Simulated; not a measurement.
# Where Lu_Sr-I_O puts its levels in the gap of SrO (Fm-3m)

Wanted: the transition levels of a complex in SrO (Fm-3m), from a cell of 54 host atoms with 1 Sr and 1 O taken out and 1 Lu and 1 I put in.

Calculated with an electronic-structure code; place-levels on r2SCAN runs: charge-transition levels and formation energies with image-charge correction and potential alignment at the atomic sites; PAW set soft_1.

**1. The starting structure**

The cell holds 54 atoms: 26 Sr, 26 O, 1 Lu and 1 I. Its edges and angles: a = 10.947 Å, b = 10.947 Å, c = 10.947 Å, α = 60.0°, β = 60.0°, γ = 60.0°. It derives from SrO (space group Fm-3m). Nearest the centre at fractional (0.417, 0.583, 0.583): Lu27 at 1.29 Å, I36 at 1.29 Å, O34 at 2.88 Å, O30 at 2.88 Å, Sr15 at 2.88 Å, Sr11 at 2.88 Å, O52 at 2.88 Å, O48 at 2.88 Å.

As a file:

```xyz
54
Lattice="0.0000 7.7404 7.7404 7.7404 0.0000 7.7404 7.7404 7.7404 0.0000" Properties=species:S:1:pos:R:3 pbc="T T T"
Sr    2.5801    2.5801    2.5801
O     0.0000    0.0000    0.0000
Sr    5.1603    5.1603    2.5801
O     2.5801    2.5801    0.0000
Sr    7.7404    7.7404    2.5801
O     5.1603    5.1603    0.0000
Sr    5.1603    2.5801    5.1603
O     2.5801    0.0000    2.5801
Sr    7.7404    5.1603    5.1603
O     5.1603    2.5801    2.5801
Sr   10.3205    7.7404    5.1603
O     7.7404    5.1603    2.5801
Sr    7.7404    2.5801    7.7404
O     5.1603    0.0000    5.1603
Sr   10.3205    5.1603    7.7404
O     7.7404    2.5801    5.1603
Sr   12.9007    7.7404    7.7404
O    10.3205    5.1603    5.1603
Sr    2.5801    5.1603    5.1603
O     0.0000    2.5801    2.5801
Sr    5.1603    7.7404    5.1603
O     2.5801    5.1603    2.5801
Sr    7.7404   10.3205    5.1603
O     5.1603    7.7404    2.5801
Sr    5.1603    5.1603    7.7404
O     2.5801    2.5801    5.1603
Lu    7.7404    7.7404    7.7404
O     5.1603    5.1603    5.1603
Sr   10.3205   10.3205    7.7404
O     7.7404    7.7404    5.1603
Sr    7.7404    5.1603   10.3205
O     5.1603    2.5801    7.7404
Sr   10.3205    7.7404   10.3205
O     7.7404    5.1603    7.7404
Sr   12.9007   10.3205   10.3205
I    10.3205    7.7404    7.7404
Sr    2.5801    7.7404    7.7404
O     0.0000    5.1603    5.1603
Sr    5.1603   10.3205    7.7404
O     2.5801    7.7404    5.1603
Sr    7.7404   12.9007    7.7404
O     5.1603   10.3205    5.1603
Sr    5.1603    7.7404   10.3205
O     2.5801    5.1603    7.7404
Sr    7.7404   10.3205   10.3205
O     5.1603    7.7404    7.7404
Sr   10.3205   12.9007   10.3205
O     7.7404   10.3205    7.7404
Sr    7.7404    7.7404   12.9007
O     5.1603    5.1603   10.3205
Sr   10.3205   10.3205   12.9007
O     7.7404    7.7404   10.3205
Sr   12.9007   12.9007   12.9007
O    10.3205   10.3205   10.3205
```

The host's dielectric constants go in as inputs: 3.86 for the electrons alone, 21.43 with the ions, computed on the host (DFPT, PBEsol, on the r2SCAN cell), and a cell off the functional's own equilibrium shifts the ionic part.

The cell's shortest repeat is 10.9 Å.

**2. Charge states**

A transition level is the Fermi level at which two charge states cost the same, so each charge needs its own total energy, at its own relaxed structure.

Each atom starts 0.05 Å or so off its site in a random direction: a symmetric start keeps its symmetry, and would miss off-centre moves and Jahn–Teller distortions. Forces are taken at one point at (¼, ¼, ¼). The cell holds 1 electron more than the neutral one, with a uniform background that keeps it neutral on the whole. The electron count is odd, so at least one spin is unpaired; this run locks the moment at 1 μB.

The sampling was tested on the host first: at the k-points planned (1x1x1 shifted 0.25 0.25 0.25) its energy lies 0.003 eV an atom from the dense-mesh value, under the bound of 0.02 eV set for this test; that bounds the host's error, not the defect's.

One state's input; the others differ in charge, spin, start and seed, and in occupations where the table says so.

Input file qm1_M1.relax/input.yaml:

```yaml
crystal:
  lattice:
    - [0.0, 2.58013597, 2.58013597]
    - [2.58013597, 0.0, 2.58013597]
    - [2.58013597, 2.58013597, 0.0]
  atoms:
    - { symbol: Sr, position: [0.5, 0.5, 0.5] }
    - { symbol: O, position: [0.0, 0.0, 0.0] }
  supercell: [3, 3, 3]
  defects:
    - { substitution: { at: 26, symbol: Lu } }
    - { substitution: { at: 35, symbol: I } }
total_charge: -1
basis:
  ecutwfc: 500
  xc_grid: 2
hamiltonian:
  xc: r2scan
  pseudopotentials: { kind: paw, paw: { folder: soft_1 } }
kpoints:
  mp_grid: { grid: [1, 1, 1], shift: [0.25, 0.25, 0.25] }
magnetization:
  spin_polarized: true
  initial_magnetization: 1
  spin_locking: { lock_magnetization: hard }
scf:
  occupations: { method: fixed }
  max_iter: 60
output:
  forces: true
  charged_corrections:
    epsilon: 3.86
    static_epsilon: 21.43
    defect_position: [0.416667, 0.583333, 0.583333]
relax:
  f_tol: 0.02
  max_steps: 80
  random_displacement: { amplitude: 0.05, seed: 6292 }
checkpoint:
  write: "../qm1_M1.relax.run"
  compress: false
  write_wavefunctions: true
  write_every: 100000
```

On the command line:

```console
$ dft run input.yaml --threads 4 --pin off --max-ram 15073MiB --backend cpu --events-out ev --progress --plain --runs-dir out
```

Defect states can disperse in a cell of this size, so the energy is taken again at a 2×2×2 shifted mesh, on the relaxed structure.

The run of this state that the levels use, under r2SCAN:

Input file qm1_M1.point/input.yaml:

```yaml
crystal:
  checkpoint: "../qm1_M1.relax.run"
  host: checkpoint
total_charge: -1
basis:
  ecutwfc: 500
  xc_grid: 2
hamiltonian:
  xc: r2scan
  pseudopotentials: { kind: paw, paw: { folder: soft_1 } }
kpoints:
  mp_grid: { grid: [2, 2, 2], shift: [0.5, 0.5, 0.5] }
magnetization:
  spin_polarized: true
  initial_magnetization: 1
  spin_locking: { lock_magnetization: hard }
scf:
  occupations: { method: fermi_dirac, width: 0.01 }
  max_iter: 60
output:
  forces: true
  eigenvalues: true
  charged_corrections:
    epsilon: 3.86
    static_epsilon: 21.43
    defect_position: [0.416667, 0.583333, 0.583333]
  eigenstates: { localisation: true }
  populations: true
  efg: {}
  band_densities: [{ bands: [v1, v1] }, { bands: [c1, c1] }]
  write_density: true
  write_potential: true
  volumetric_format: npy
checkpoint:
  read: "../qm1_M1.relax.run"
  write: "../qm1_M1.point.run"
  compress: false
  write_wavefunctions: false
  write_every: 100000
```

Relaxations under r2SCAN at one point at (¼, ¼, ¼); times on 4 threads of Arm Neoverse V2, shared host:

```
charge  moment (μB)  occupations    outcome  steps  largest displacement against the far atoms (Å)     time
    −1            1        fixed  converged      9                                            0.32  6.7 min
     0            0        fixed  converged     12                                            0.32    4 min
    +1            1        fixed  converged      8                                            0.32  7.6 min
    +2            0        fixed  converged      7                                            0.32  2.6 min
     0            2        fixed  converged      9                                            0.32  6.4 min
```

Single points under r2SCAN at a 2×2×2 shifted mesh; times on 4 threads of Arm Neoverse V2, shared host:

```csv
charge,moment (μB),occupations,outcome,time
−1,1,fermi-dirac,converged,5.5 min
0,0,fermi-dirac,converged,2.1 min
+1,1,fermi-dirac,converged,4.5 min
+2,0,fermi-dirac,converged,1.9 min
0,2,fermi-dirac,converged,5.4 min
```

Distances (Å) from the ideal centre to the nearest atoms after relaxation with r2SCAN:

```csv
charge,moment (μB),1.,2.,3.,4.,5.,6.
−1,1,I 1.23,Lu 1.60,O 2.69,O 2.69,O 2.70,O 2.70
0,0,I 1.23,Lu 1.60,O 2.68,O 2.69,O 2.69,O 2.69
0,2,I 1.24,Lu 1.60,O 2.68,O 2.68,O 2.68,O 2.68
+1,1,I 1.23,Lu 1.60,O 2.68,O 2.68,O 2.69,O 2.69
+2,0,I 1.22,Lu 1.61,O 2.68,O 2.68,O 2.68,O 2.68
```

**3. Placing the levels, r2SCAN**

A charged cell interacts with its images and the background, and its potential has another zero than the host's. place-levels removes the first by a point-charge model, screened by the static dielectric constant since the ions have relaxed around the charge, and the second by comparing potentials at atoms far from the defect.

The host is a run of the defect-free crystal in the same cutoffs, grids and k-points, so that basis and sampling errors cancel in part in the differences. Its band edges come from a run of the primitive cell that searches the zone for them. Chemical potentials are energies per atom of Sr (fcc), Lu (hcp), O (O2 molecule) and I (solid I2 (Cmce)), run with the same functional and cutoff.

Input file levels.point.yaml:

```yaml
host:
  run: host.point.run
  levels_from: { run: edges.point.run }
states: [qm1_M1.point.run, q0.point.run, qp1_M1.point.run, qp2.point.run, q0_M2.point.run]
geometry_from:
  qm1_M1.point.run: qm1_M1.relax.run
  q0.point.run: q0.relax.run
  qp1_M1.point.run: qp1_M1.relax.run
  qp2.point.run: qp2.relax.run
  q0_M2.point.run: q0_M2.relax.run
chemical_potentials:
  Sr:
    energy: -3555.131429
    dataset: "<sha256 of the dataset>"
  Lu:
    energy: -14744.268682
    dataset: "<sha256 of the dataset>"
  O:
    energy: -565.989614
    dataset: <sha256 of the dataset>
  I:
    energy: -7528.116164
    dataset: "<sha256 of the dataset>"
epsilon: 3.86
static_epsilon: 21.43
vertical:
  - { from: qm1_M1.point.run, to: qm1_M1.point_neutral.run }
  - { from: qp1_M1.point.run, to: qp1_M1.point_neutral.run }
  - { from: qp2.point.run, to: qp2.point_neutral.run }
```

On the command line:

```console
$ dft place-levels levels.point.yaml -- --threads 4 --pin off --max-ram 15073MiB
```

Numbers of over 12 decimals in the logs are rounded to 6 here.

Log:

```text
[... repeated set-up lines and file paths are left out, and long positions are rounded to six places ...]
(+2/+1) 3.663 eV above the valence edge, 0.135 eV under the conduction edge
(+1/0) 3.815 eV above the valence edge, in the conduction band; not on the lower envelope
(0/-1) 3.799 eV above the valence edge (+4.299 eV without the band-filling correction), 0.000 eV under the conduction edge; not on the lower envelope
(+1/-1) 3.807 eV above the valence edge (+4.057 eV without the band-filling correction), in the conduction band: charges between them are lowest nowhere
formation energy of charge +2: +0.285 eV with the Fermi level at the valence edge
formation energy of charge +1: +3.949 eV with the Fermi level at the valence edge
formation energy of charge 0: +7.764 eV with the Fermi level at the valence edge
formation energy of charge -1: +11.562 eV with the Fermi level at the valence edge
vertical -1 to 0: no energy, since no alignment is typed
  the change from vertical[0].from (qm1_M1.point.run) to vertical[0].to (qm1_M1.point_neutral.run): by its potential at epsilon 3.86 it stands at 0.225 0.799 0.800, with an rms radius of about 6.1 Å (3.5 3.6 3.6 Å across the planes of the cell's vectors); [...]
vertical +1 to 0: no energy, since no alignment is typed
  the change from vertical[1].from (qp1_M1.point.run) to vertical[1].to (qp1_M1.point_neutral.run): by its potential at epsilon 3.86 it stands at 0.178 0.839 0.832, with an rms radius of about 6.8 Å (3.8 4.0 4.0 Å across the planes of the cell's vectors); [...]
vertical +2 to 0: no energy, since no alignment is typed
  the change from vertical[2].from (qp2.point.run) to vertical[2].to (qp2.point_neutral.run): by its potential at epsilon 3.86 it stands at 0.151 0.856 0.857, with an rms radius of about 6.8 Å (3.9 3.9 3.9 Å across the planes of the cell's vectors); [...]
  edges by r2scan of host.levels_from (edges.point.run), its mesh sampled to repeats of 32.84 Å (the valence edge +0.086 eV and the conduction edge -0.223 eV from those of the host's own run), gap 3.799 eV; the host is sampled to repeats of 21.89 Å
  the defect's cells are sampled to repeats of 21.89 Å, like sampling
  charge +2: -129596.9572 eV with its correction of +1.447 eV, at epsilon 21.43, aligned at sites: +0.5246 eV, mean over 10 atomic sites at or beyond 5.47 Å from the defect at [0.4167, 0.5833, 0.5833], with -0.000000 for the charge's moments and without [...]
  charge +1: -129585.7779 eV with its correction of +0.648 eV, at epsilon 21.43, aligned at sites: +0.5482 eV, mean over 10 atomic sites at or beyond 5.47 Å from the defect at [0.4167, 0.5833, 0.5833], with -0.000000 for the charge's moments and without [...]
  states[2] (qp1_M1.point.run): levels filled in part (TS 0.001 eV): its energy is of no whole electron's
  charge 0: +0.000 eV for its dipole among its images, +4.100 omitted
  states[1] (q0.point.run): levels filled in part (TS 0.002 eV): its energy is of no whole electron's
  charge -1: -129562.6325 eV with its correction of -0.493 eV, at epsilon 21.43, aligned at sites: +0.5923 eV, mean over 10 atomic sites at or beyond 5.47 Å from the defect at [0.4167, 0.5833, 0.5833], with -0.000000 for the charge's moments and without [...]
  states[0] (qm1_M1.point.run): levels filled in part (TS 0.008 eV): its energy is of no whole electron's
  charge 0: states[4] (q0_M2.point.run) stands 0.337 eV higher, with a moment of 2.00 μB against 0.00
  states[4] (q0_M2.point.run): levels filled in part (TS 0.007 eV): its energy is of no whole electron's
  of states[3] (qp2.point.run): it parts from the run at its places by a charge that spreads by about 3.9 Å along one vector (1.5 Å or more is wide), by its potential at epsilon 3.86, taken for that of held ions (one typed too small widens it), where the cell [...]
  of states[2] (qp1_M1.point.run): how wide its charge is, is not read beside other atoms or cores, and a band state would take no correction. [...]
  of states[1] (q0.point.run): its alignment with the host at atomic sites is doubtful: the cell is too small to show whether the defect's potential has decayed: take a larger one; [...]
  of states[0] (qm1_M1.point.run): it parts from the run at its places by a charge that spreads by about 3.6 Å along one vector (1.5 Å or more is wide), by its potential at epsilon 3.86, taken for that of held ions (one typed too small widens it), where the [...]
  of states[4] (q0_M2.point.run): its alignment with the host at atomic sites is doubtful: the cell is too small to show whether the defect's potential has decayed: take a larger one; [...]
  vertical[0].from (qm1_M1.point.run): levels filled in part (TS 0.008 eV): its energy is of no whole electron's
  of vertical[0].from (qm1_M1.point.run): its moments are held at its close (magnetization.spin_locking), by a field of 0.196 eV a Bohr magneton, and its energy and levels are of the state that this holds: a run that lets them go can end lower; [...]
  vertical[0].to (qm1_M1.point_neutral.run): levels filled in part (TS 0.003 eV): its energy is of no whole electron's
  vertical[1].from (qp1_M1.point.run): levels filled in part (TS 0.001 eV): its energy is of no whole electron's
  of vertical[1].from (qp1_M1.point.run): its moments are held at its close (magnetization.spin_locking), by a field of 0.073 eV a Bohr magneton, and its energy and levels are of the state that this holds: a run that lets them go can end lower; [...]
  vertical[1].to (qp1_M1.point_neutral.run): levels filled in part (TS 0.003 eV): its energy is of no whole electron's
  of vertical[2].from (qp2.point.run): it parts from the run at its places by a charge that spreads by about 3.9 Å along one vector (1.5 Å or more is wide), by its potential at epsilon 3.86, taken for that of held ions (one typed too small widens it), where [...]
  vertical[2].to (qp2.point_neutral.run): levels filled in part (TS 0.004 eV): its energy is of no whole electron's
```

The job ended after 0.51 s (4 threads of Arm Neoverse V2, shared host).

[end of part 1 of 2]

[Logs are printed without paths, hosts, clocks, repeated set-up lines and the standing remarks that a program may print on its own settings, such as how far it seeks lower states.]

[Hosts, paths, dates, database ids (printed as entryN), source tags and the programs' standing remarks are cut or masked in the printed files.]

[Where a table of states has a column of steps, it counts the stored structures, which are thinned; the runs took as many ionic steps or more.]

[A defect's name tells the site on which it was built; relaxed atoms can leave that site.]

[For some hosts the program warned that the k-mesh of the response run may be too coarse for force constants and the static dielectric constant; such warnings are not shown here.]
